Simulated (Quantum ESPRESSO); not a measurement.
# CsSmCl3: orders under volume

Aim: follow moments and order energies of CsSmCl3 with volume.

Calculated with Quantum ESPRESSO 7.5; PBE with U = 6 eV on Sm f (atomic projectors); plane waves with SSSP 1.3 efficiency PBE potentials, no spin-orbit coupling.

### Step 1. The starting structure

The structure is cubic, space group Pm-3m (No. 221). Conventional cell: a = 5.500 Å, b = 5.500 Å, c = 5.500 Å, α = 90.00°, β = 90.00°, γ = 90.00°. Nearest to Cs lie 12 Cl at 3.89 Å. Nearest to Sm lie 6 Cl at 2.75 Å. Nearest to Cl lie 2 Sm at 2.75 Å and 4 Cs at 3.89 Å. Farther neighbours and most contacts between anions are not listed.

Coordinates:

```cif
data_structure
_symmetry_space_group_name_H-M 'P 1'
_symmetry_Int_Tables_number 1
_cell_length_a 5.4998
_cell_length_b 5.4998
_cell_length_c 5.4998
_cell_angle_alpha 90.000
_cell_angle_beta 90.000
_cell_angle_gamma 90.000
_cell_volume 166.36
loop_
_atom_site_label
_atom_site_type_symbol
_atom_site_fract_x
_atom_site_fract_y
_atom_site_fract_z
_atom_site_occupancy
Cs1 Cs 0.00000 0.00000 0.00000 1
Sm2 Sm 0.50000 0.50000 0.50000 1
Cl3 Cl 0.00000 0.50000 0.50000 1
Cl4 Cl 0.50000 0.50000 0.00000 1
Cl5 Cl 0.50000 0.00000 0.50000 1
```

The cell comes from Materials Project 2023-11-01, a database of computed structures, and need not be the stable phase.

### Step 2. Volume 0.94, ferro +

All lengths scale alike; the factor is that of the volume. Atoms keep their fractional places. Seeded atoms are those given a starting moment.

pw.in reads:

```
&CONTROL
  calculation = 'scf'
  prefix = 'pwscf'
  outdir = './tmp'
  pseudo_dir = './pseudo'
  disk_io = 'nowf'
  tprnfor = .true.
  tstress = .true.
/
&SYSTEM
  ibrav = 0
  celldm(1) = 8
  nat = 5
  ntyp = 3
  ecutwfc = 50
  ecutrho = 400
  nbnd = 35
  occupations = 'smearing'
  smearing = 'fd'
  degauss = 0.00734986
  nspin = 2
  starting_magnetization(1) = 0
  starting_magnetization(2) = 0.3125
  starting_magnetization(3) = 0
/
&ELECTRONS
  conv_thr = 1d-08
  electron_maxstep = 150
  mixing_beta = 0.3
/
ATOMIC_SPECIES
Cs    132.9055 Cs_pbe_v1.uspp.F.UPF
Sm    150.3600 Sm.paw.z_16.atompaw.wentzcovitch.v1.2.upf
Cl     35.4500 cl_pbe_v1.4.uspp.F.UPF
CELL_PARAMETERS alat
   1.2726175873122    0.0000000000000    0.0000000000000
   0.0000000000000    1.2726175873122    0.0000000000000
   0.0000000000000    0.0000000000000    1.2726175873122
ATOMIC_POSITIONS crystal
Cs      0.0000000000    0.0000000000    0.0000000000
Sm      0.5000000000    0.5000000000    0.5000000000
Cl      0.0000000000    0.5000000000    0.5000000000
Cl      0.5000000000    0.5000000000    0.0000000000
Cl      0.5000000000    0.0000000000    0.5000000000
K_POINTS automatic
4 4 4 0 0 0
HUBBARD {atomic}
U Sm-4f 6.0000
```

Command:

```bash
> OMP_NUM_THREADS=1 mpirun -n 4 pw.x -nk 4 -in pw.in > pw.out
```

The log of the run:

```text
Program PWSCF v.7.5 starts

     file Sm.paw.z_16.atompaw.wentzcovitch.v1.2.upf: wavefunction(s)  6S 0P 5D 0D 4F 0F renormalized
     Message from routine setup:
     using ibrav=0 with symmetry is DISCOURAGED, use correct ibrav instead

     K-points division:     npool     =       4
     Subspace diagonalization in iterative solution of the eigenvalue problem:

     bravais-lattice index     =            0
     lattice parameter (alat)  =       8.0000  a.u.
     unit-cell volume          =    1055.2703 (a.u.)^3
     number of atoms/cell      =            5
     number of atomic types    =            3
     number of electrons       =        46.00
     number of Kohn-Sham states=           35
     kinetic-energy cutoff     =      50.0000  Ry
     charge density cutoff     =     400.0000  Ry
     scf convergence threshold =      1.0E-08
     mixing beta               =       0.3000
     number of iterations used =            8  plain     mixing
     Exchange-correlation=  SLA  PW   PBX  PBC
                           (   1   4   3   4   0   0   0)
     Hubbard projectors: atomic
     Hubbard parameters of DFT+U (Dudarev formulation) in eV:
     U(Sm-4f) =  6.0000

     Internal variables: lda_plus_u =T, lda_plus_u_kind = 0

     Internal variables: orbital_resolved =F, hub_pot_fix =F, apply_U = F

     celldm(1)=   8.000000  celldm(2)=   0.000000  celldm(3)=   0.000000
     celldm(4)=   0.000000  celldm(5)=   0.000000  celldm(6)=   0.000000

     crystal axes: (cart. coord. in units of alat)
               a(1) = (   1.272618   0.000000   0.000000 )
               a(2) = (   0.000000   1.272618   0.000000 )
               a(3) = (   0.000000   0.000000   1.272618 )

     reciprocal axes: (cart. coord. in units 2 pi/alat)
               b(1) = (  0.785782  0.000000  0.000000 )
               b(2) = (  0.000000  0.785782  0.000000 )
               b(3) = (  0.000000  0.000000  0.785782 )

     PseudoPot. # 1 for Cs read from file:
     Cs_pbe_v1.uspp.F.UPF
     Pseudo is Ultrasoft + core correction, Zval =  9.0

     PseudoPot. # 2 for Sm read from file:
     Sm.paw.z_16.atompaw.wentzcovitch.v1.2.upf
     Pseudo is Projector augmented-wave + core cor, Zval = 16.0

     PseudoPot. # 3 for Cl read from file:
     cl_pbe_v1.4.uspp.F.UPF
     Pseudo is Ultrasoft + core correction, Zval =  7.0

     atomic species   valence    mass     pseudopotential
     Cs                9.00   132.90550     Cs( 1.00)
     Sm               16.00   150.36000     Sm( 1.00)
     Cl                7.00    35.45000     Cl( 1.00)

     Starting magnetic structure
     atomic species   magnetization
     Cs              0.000
     Sm              0.312
     Cl              0.000

     48 Sym. Ops., with inversion, found

   Cartesian axes

     site n.     atom                  positions (alat units)
         1        Cs     tau(   1) = (   0.0000000   0.0000000   0.0000000  )
         2        Sm     tau(   2) = (   0.6363088   0.6363088   0.6363088  )
         3        Cl     tau(   3) = (   0.0000000   0.6363088   0.6363088  )
         4        Cl     tau(   4) = (   0.6363088   0.6363088   0.0000000  )
         5        Cl     tau(   5) = (   0.6363088   0.0000000   0.6363088  )

     number of k points=    10  Fermi-Dirac smearing, width (Ry)=  0.0073
                       cart. coord. in units 2pi/alat
        k(    1) = (   0.0000000   0.0000000   0.0000000), wk =   0.0156250
        k(    2) = (   0.0000000   0.0000000   0.1964455), wk =   0.0937500
        k(    3) = (   0.0000000   0.0000000  -0.3928910), wk =   0.0468750
        k(    4) = (   0.0000000   0.1964455   0.1964455), wk =   0.1875000
        k(    5) = (   0.0000000   0.1964455  -0.3928910), wk =   0.1875000
        [... 5 further k-points ...]

     Dense  grid:   142945 G-vectors     FFT dimensions: (  72,  72,  72)

     Smooth grid:    50541 G-vectors     FFT dimensions: (  45,  45,  45)

     Generating pointlists ...
     new r_m :   0.3712 (alat units)  2.9696 (a.u.) for type    1
     new r_m :   0.2625 (alat units)  2.0998 (a.u.) for type    2
     new r_m :   0.2625 (alat units)  2.0998 (a.u.) for type    3

     Initial potential from superposition of free atoms

     starting charge      45.9550, renormalised to      46.0000

     negative rho (up, down):  2.242E-02 2.297E-02

     STARTING HUBBARD OCCUPATIONS:

     =================== HUBBARD OCCUPATIONS ===================
     ------------------------ ATOM    2 ------------------------
     Tr[ns(  2)] (up, down, total) =   5.00000  0.00000  5.00000
     Atomic magnetic moment for atom   2 =   5.00000
     [... lines left out ...]
     Number of occupied Hubbard levels =    5.0000

     Atomic wfc used for Hubbard projectors are NOT orthogonalized

     Starting wfcs are   57 randomized atomic wfcs
     Checking if some PAW data can be deallocated...

     Self-consistent Calculation

     iteration #  1     ecut=    50.00 Ry     beta= 0.30
     Davidson diagonalization with overlap
     ethr =  1.00E-02,  avg # of iterations =  3.5

     =================== HUBBARD OCCUPATIONS ===================
     ------------------------ ATOM    2 ------------------------
     Tr[ns(  2)] (up, down, total) =   6.63033  0.04643  6.67675
     Atomic magnetic moment for atom   2 =   6.58390
     [... lines left out ...]
     Number of occupied Hubbard levels =    6.6768

     negative rho (up, down):  2.264E-02 2.323E-02

     total energy              =    -767.35406170 Ry
     estimated scf accuracy    <       1.48346863 Ry

     total magnetization       =     6.20 Bohr mag/cell
     absolute magnetization    =     7.12 Bohr mag/cell

     iteration #  2     ecut=    50.00 Ry     beta= 0.30
     Davidson diagonalization with overlap
     ethr =  3.22E-03,  avg # of iterations =  5.0

     negative rho (up, down):  2.280E-02 2.334E-02

     total energy              =    -767.76368525 Ry
     estimated scf accuracy    <       0.28998575 Ry

     total magnetization       =     6.00 Bohr mag/cell
     absolute magnetization    =     6.14 Bohr mag/cell

     [... further iterations left out ...]

     iteration # 12     ecut=    50.00 Ry     beta= 0.30
     Davidson diagonalization with overlap
     ethr =  3.09E-10,  avg # of iterations =  4.4

     negative rho (up, down):  2.221E-02 2.254E-02

     total energy              =    -767.86693807 Ry
     estimated scf accuracy    <       0.00000007 Ry

     total magnetization       =     6.00 Bohr mag/cell
     absolute magnetization    =     6.11 Bohr mag/cell

     iteration # 13     ecut=    50.00 Ry     beta= 0.30
     Davidson diagonalization with overlap
     ethr =  1.52E-10,  avg # of iterations =  4.0

     negative rho (up, down):  2.221E-02 2.253E-02

     Magnetic moment per site  (integrated on atomic sphere of radius R)
     atom   1 (R=0.371)  charge=  7.6179  magn=  0.0050
     atom   2 (R=0.262)  charge= 13.1241  magn=  5.7412
     atom   3 (R=0.262)  charge=  6.0085  magn= -0.0136
     atom   4 (R=0.262)  charge=  6.0085  magn= -0.0136
     atom   5 (R=0.262)  charge=  6.0085  magn= -0.0136

     End of self-consistent calculation

     =================== HUBBARD OCCUPATIONS ===================
     ------------------------ ATOM    2 ------------------------
     Tr[ns(  2)] (up, down, total) =   5.93102  0.03114  5.96216
     Atomic magnetic moment for atom   2 =   5.89988
     [... lines left out ...]
     Number of occupied Hubbard levels =    5.9622

     [... lines left out ...]
     the Fermi energy is     8.1541 ev

!    total energy              =    -767.86693810 Ry
     estimated scf accuracy    <          1.0E-09 Ry
     smearing contrib. (-TS)   =      -0.01284492 Ry
     internal energy E=F+TS    =    -767.85409318 Ry

     The total energy is F=E-TS. E is the sum of the following terms:
     one-electron contribution =    -128.81308930 Ry
     hartree contribution      =      89.89107964 Ry
     xc contribution           =     -77.97282695 Ry
     ewald contribution        =    -202.35168621 Ry
     Hubbard energy            =       0.16354576 Ry
     one-center paw contrib.   =    -448.77111612 Ry

     total magnetization       =     6.00 Bohr mag/cell
     absolute magnetization    =     6.11 Bohr mag/cell

     convergence has been achieved in  13 iterations

     negative rho (up, down):  2.221E-02 2.253E-02

     Forces acting on atoms (cartesian axes, Ry/au):

     atom    1 type  1   force =     0.00000000    0.00000000    0.00000000
     atom    2 type  2   force =     0.00000000    0.00000000    0.00000000
     atom    3 type  3   force =     0.00000000    0.00000000    0.00000000
     atom    4 type  3   force =     0.00000000    0.00000000    0.00000000
     atom    5 type  3   force =     0.00000000    0.00000000    0.00000000

     Total force =     0.000000     Total SCF correction =     0.000000

     Computing stress (Cartesian axis) and pressure

     negative rho (up, down):  2.221E-02 2.253E-02
          total   stress  (Ry/bohr**3)                   (kbar)     P=       56.33
   0.00038294   0.00000000   0.00000000           56.33        0.00        0.00
   0.00000000   0.00038294   0.00000000            0.00       56.33        0.00
   0.00000000   0.00000000   0.00038294            0.00        0.00       56.33

=------------------------------------------------------------------------------=
   JOB DONE.
=------------------------------------------------------------------------------=
```

The job ended after 2.6 min (4 MPI ranks of Arm Neoverse N1, shared host; peak memory 1.9 GiB).

Spin moment in the atom's sphere by atom:

```tsv
atom	spin moment in the atom's sphere (μB)
Cs1	0.01
Sm2	5.74
Cl3	-0.01
Cl4	-0.01
Cl5	-0.01
```

Read from the output:

```yaml
smearing_term_ts: 0.1748 eV
pressure: 5.633 GPa
magnetization: 6 μB
absolute_magnetization: 6.107 μB
final_state: ferromagnetic
```

### Step 3. Volume 0.94, no spin polarisation

Edit pw.in of step 2 so:

```diff
@@ -16,3 +16,3 @@
   ecutrho = 400
-  nbnd = 35
+  nbnd = 32
   occupations = 'smearing'
@@ -20,6 +20,2 @@
   degauss = 0.00734986
-  nspin = 2
-  starting_magnetization(1) = 0
-  starting_magnetization(2) = 0.3125
-  starting_magnetization(3) = 0
 /
```

The log of the run:

```text
     [... lines left out ...]
Program PWSCF v.7.5 starts
     [... lines left out ...]
     number of atoms/cell      =            5
     [... lines left out ...]
     number of electrons       =        46.00
     number of Kohn-Sham states=           32
     kinetic-energy cutoff     =      50.0000  Ry
     charge density cutoff     =     400.0000  Ry
     scf convergence threshold =      1.0E-08
     [... lines left out ...]
     48 Sym. Ops., with inversion, found
     [... lines left out ...]
     number of k points=    10  Fermi-Dirac smearing, width (Ry)=  0.0073
     [... lines left out ...]
     iteration # 29     ecut=    50.00 Ry     beta= 0.30
     [... lines left out ...]
     Tr[ns(  2)] =   5.91148
     [... lines left out ...]
     the Fermi energy is     8.4122 ev
!    total energy              =    -767.23816649 Ry
     estimated scf accuracy    <          6.0E-09 Ry
     smearing contrib. (-TS)   =      -0.03200176 Ry
     [... lines left out ...]
     convergence has been achieved in  29 iterations
     [... lines left out ...]
     Total force =     0.000000     Total SCF correction =     0.000000
     [... lines left out ...]
          total   stress  (Ry/bohr**3)                   (kbar)     P=       47.78
     [... lines left out ...]
```

It took 2.8 min on 4 MPI ranks; peak memory 1.8 GiB.

Numbers from this step:

| Property | Result |
| --- | --- |
| smearing term TS | 0.4354 eV |
| pressure | 4.778 GPa |
| final state | non-magnetic (no spin polarisation) |

### Step 4. Volume 1.1, ferro +

Edit pw.in of step 3 so:

```diff
@@ -16,3 +16,3 @@
   ecutrho = 400
-  nbnd = 32
+  nbnd = 35
   occupations = 'smearing'
@@ -20,2 +20,6 @@
   degauss = 0.00734986
+  nspin = 2
+  starting_magnetization(1) = 0
+  starting_magnetization(2) = 0.3125
+  starting_magnetization(3) = 0
 /
@@ -31,5 +35,5 @@
 CELL_PARAMETERS alat
-   1.2726175873122    0.0000000000000    0.0000000000000
-   0.0000000000000    1.2726175873122    0.0000000000000
-   0.0000000000000    0.0000000000000    1.2726175873122
+   1.3410743764887    0.0000000000000    0.0000000000000
+   0.0000000000000    1.3410743764887    0.0000000000000
+   0.0000000000000    0.0000000000000    1.3410743764887
 ATOMIC_POSITIONS crystal
```

The log of the run:

```text
     [... lines left out ...]
Program PWSCF v.7.5 starts
     [... lines left out ...]
     number of atoms/cell      =            5
     [... lines left out ...]
     number of electrons       =        46.00
     number of Kohn-Sham states=           35
     kinetic-energy cutoff     =      50.0000  Ry
     charge density cutoff     =     400.0000  Ry
     scf convergence threshold =      1.0E-08
     [... lines left out ...]
     48 Sym. Ops., with inversion, found
     [... lines left out ...]
     number of k points=    10  Fermi-Dirac smearing, width (Ry)=  0.0073
     [... lines left out ...]
     iteration # 12     ecut=    50.00 Ry     beta= 0.30
     [... lines left out ...]
     Magnetic moment per site  (integrated on atomic sphere of radius R)
     atom   1 (R=0.391)  charge=  7.7264  magn=  0.0024
     atom   2 (R=0.277)  charge= 13.3706  magn=  5.8189
     atom   3 (R=0.277)  charge=  6.2484  magn= -0.0138
     atom   4 (R=0.277)  charge=  6.2484  magn= -0.0138
     atom   5 (R=0.277)  charge=  6.2484  magn= -0.0138
     [... lines left out ...]
     Tr[ns(  2)] (up, down, total) =   5.95944  0.02066  5.98009
     [... lines left out ...]
     the Fermi energy is     6.4668 ev
!    total energy              =    -767.89996024 Ry
     estimated scf accuracy    <          2.8E-09 Ry
     smearing contrib. (-TS)   =      -0.01341852 Ry
     [... lines left out ...]
     total magnetization       =     6.00 Bohr mag/cell
     absolute magnetization    =     6.10 Bohr mag/cell
     convergence has been achieved in  12 iterations
     [... lines left out ...]
     Total force =     0.000000     Total SCF correction =     0.000000
     [... lines left out ...]
          total   stress  (Ry/bohr**3)                   (kbar)     P=        5.60
     [... lines left out ...]
```

Elapsed: 2.7 min, on 4 MPI ranks; peak memory 2.2 GiB; 11 min of CPU time.

Numbers from this step:

| Quantity | Value |
| --- | --- |
| smearing term TS | 0.1826 eV |
| pressure | 0.5595 GPa |
| magnetization | 6 μB |
| absolute magnetization | 6.1 μB |
| final state | ferromagnetic |
| largest moment | 5.819 μB |

### Step 5. A faulty input

As a test, an input with a fault in it is run.

Edit pw.in of step 4 so:

```diff
@@ -11,3 +11,2 @@
   ibrav = 0
-  celldm(1) = 8
   nat = 5
@@ -27,3 +26,3 @@
   conv_thr = 1d-08
-  electron_maxstep = 150
+  electron_maxstep = 60
   mixing_beta = 0.3
@@ -34,7 +33,7 @@
 Cl     35.4500 cl_pbe_v1.4.uspp.F.UPF
-CELL_PARAMETERS alat
-   1.3410743764887    0.0000000000000    0.0000000000000
-   0.0000000000000    1.3410743764887    0.0000000000000
-   0.0000000000000    0.0000000000000    1.3410743764887
-ATOMIC_POSITIONS crystal
+CELL_PARAMETERS angstrom
+   5.4997940000    0.0000000000    0.0000000000
+   0.0000000000    5.4997940000    0.0000000000
+   0.0000000000    0.0000000000    5.4997940000
+ATOMIC_POSITIONS angstrom
 Cs      0.0000000000    0.0000000000    0.0000000000
```

The log of the run:

```text
     [... lines left out ...]
Program PWSCF v.7.5 starts
     [... lines left out ...]
     number of atoms/cell      =            5
     [... lines left out ...]
     number of electrons       =        46.00
     number of Kohn-Sham states=           35
     kinetic-energy cutoff     =      50.0000  Ry
     charge density cutoff     =     400.0000  Ry
     scf convergence threshold =      1.0E-08
     [... lines left out ...]
      6 Sym. Ops. (no inversion) found
     [... lines left out ...]
     number of k points=    13  Fermi-Dirac smearing, width (Ry)=  0.0073
     [... lines left out ...]
     iteration # 16     ecut=    50.00 Ry     beta= 0.30
     [... lines left out ...]
[key lines of the parts left out:]
total energy              =    -433.13534647 Ry
total magnetization       =     0.00 Bohr mag/cell
```

Run time: 3 min. Hardware: 4 MPI ranks; peak memory 2 GiB.

Residual by cycle:

cycle, log10 residual and a bar from the least value:
```
        1        3.6 ##############################
        2        2.5 ##########################
        4        1.0 #####################
        5        1.1 #####################
        6        0.5 ###################
        7        0.2 ##################
        9       -0.2 #################
       10       -0.6 ###############
       11       -1.3 #############
       12       -2.6 ########
       14       -3.4 #####
       15       -4.9
```

The run ended with an error.

After 15 cycles the residual stands at 1.4e-5, still falling.

The fault put into the input: positions in crystal units declared as angstrom.

### Step 6. Trends

The runs not shown differ from these in the moved quantity alone.

States, by row:

```tsv
volume	ferro +	no spin polarisation
0.94	ferromagnetic	non-magnetic
0.97	ferromagnetic	non-magnetic
1	ferromagnetic	non-magnetic
1.03	ferromagnetic	non-magnetic
1.06	ferromagnetic	non-magnetic
1.1	ferromagnetic	non-magnetic
```

Largest site moment, ferro + against volume:

```tsv
volume (factor)	largest site moment, ferro + (μB)
0.9400	5.74
0.9700	5.76
1.0000	5.78
1.0300	5.79
1.0600	5.80
1.1000	5.82
```

The energy less that of the parallel start, no spin polarisation by volume:

```tsv
volume (factor)	energy less that of the parallel start, no spin polarisation (meV a seeded atom)
0.9400	8555
0.9700	8577
1.0000	8597
1.0300	8615
1.0600	8632
1.1000	12962
```

Energy over the lowest against volume; values in meV an atom:

```tsv
volume (factor)	ferro +	no spin polarisation
0.9400	89.9	1801
0.9700	59.2	1775
1.0000	36.1	1755
1.0300	19.2	1742
1.0600	7.91	1734
1.1000	0	2592
```

### Step 7. What came out

```json
{
 "moment, parallel start": "5.74 to 5.82 μB",
 "states met from these starts": "ferromagnetic"
}
```

What this shows: The moment of the parallel start goes from 5.74 μB at 0.94 to 5.82 μB at 1.1. The net moment of the cell goes from 6 to 6 μB. The radius of the spheres follows the nearest distance, so part of the change of the site moments is the spheres'. The energy against the spinless run jumps between two points, so runs change to another solution there. Only a parallel start was run beside the spinless one, so opposed or spiral orders, which may lie lower, are not probed. Open 4f shells have many stationary orbital fillings, so the state need not be the lowest, and spin-only moments miss the orbital part. Energies are free energies at an electronic temperature of 1160 K, which lowers moments and differences where the moments are itinerant. Degenerate orbitals of a corrected shell are partly filled. Whether a state of lower symmetry lies under this one was not tested; under a U it often does.

[Logs and program files are shortened in this print: banners, set-up blocks, solver, clock and traceback lines can be left out without a mark of their own.]

[Logs are printed without paths, hosts, clocks, repeated set-up lines and the standing remarks that a program may print on its own settings, such as how far it seeks lower states.]

[Hosts, paths, dates, database ids (printed as entryN), source tags and the programs' standing remarks are cut or masked in the printed files.]

[Where a cell is said to come from a database of computed structures, the database is the Materials Project.]
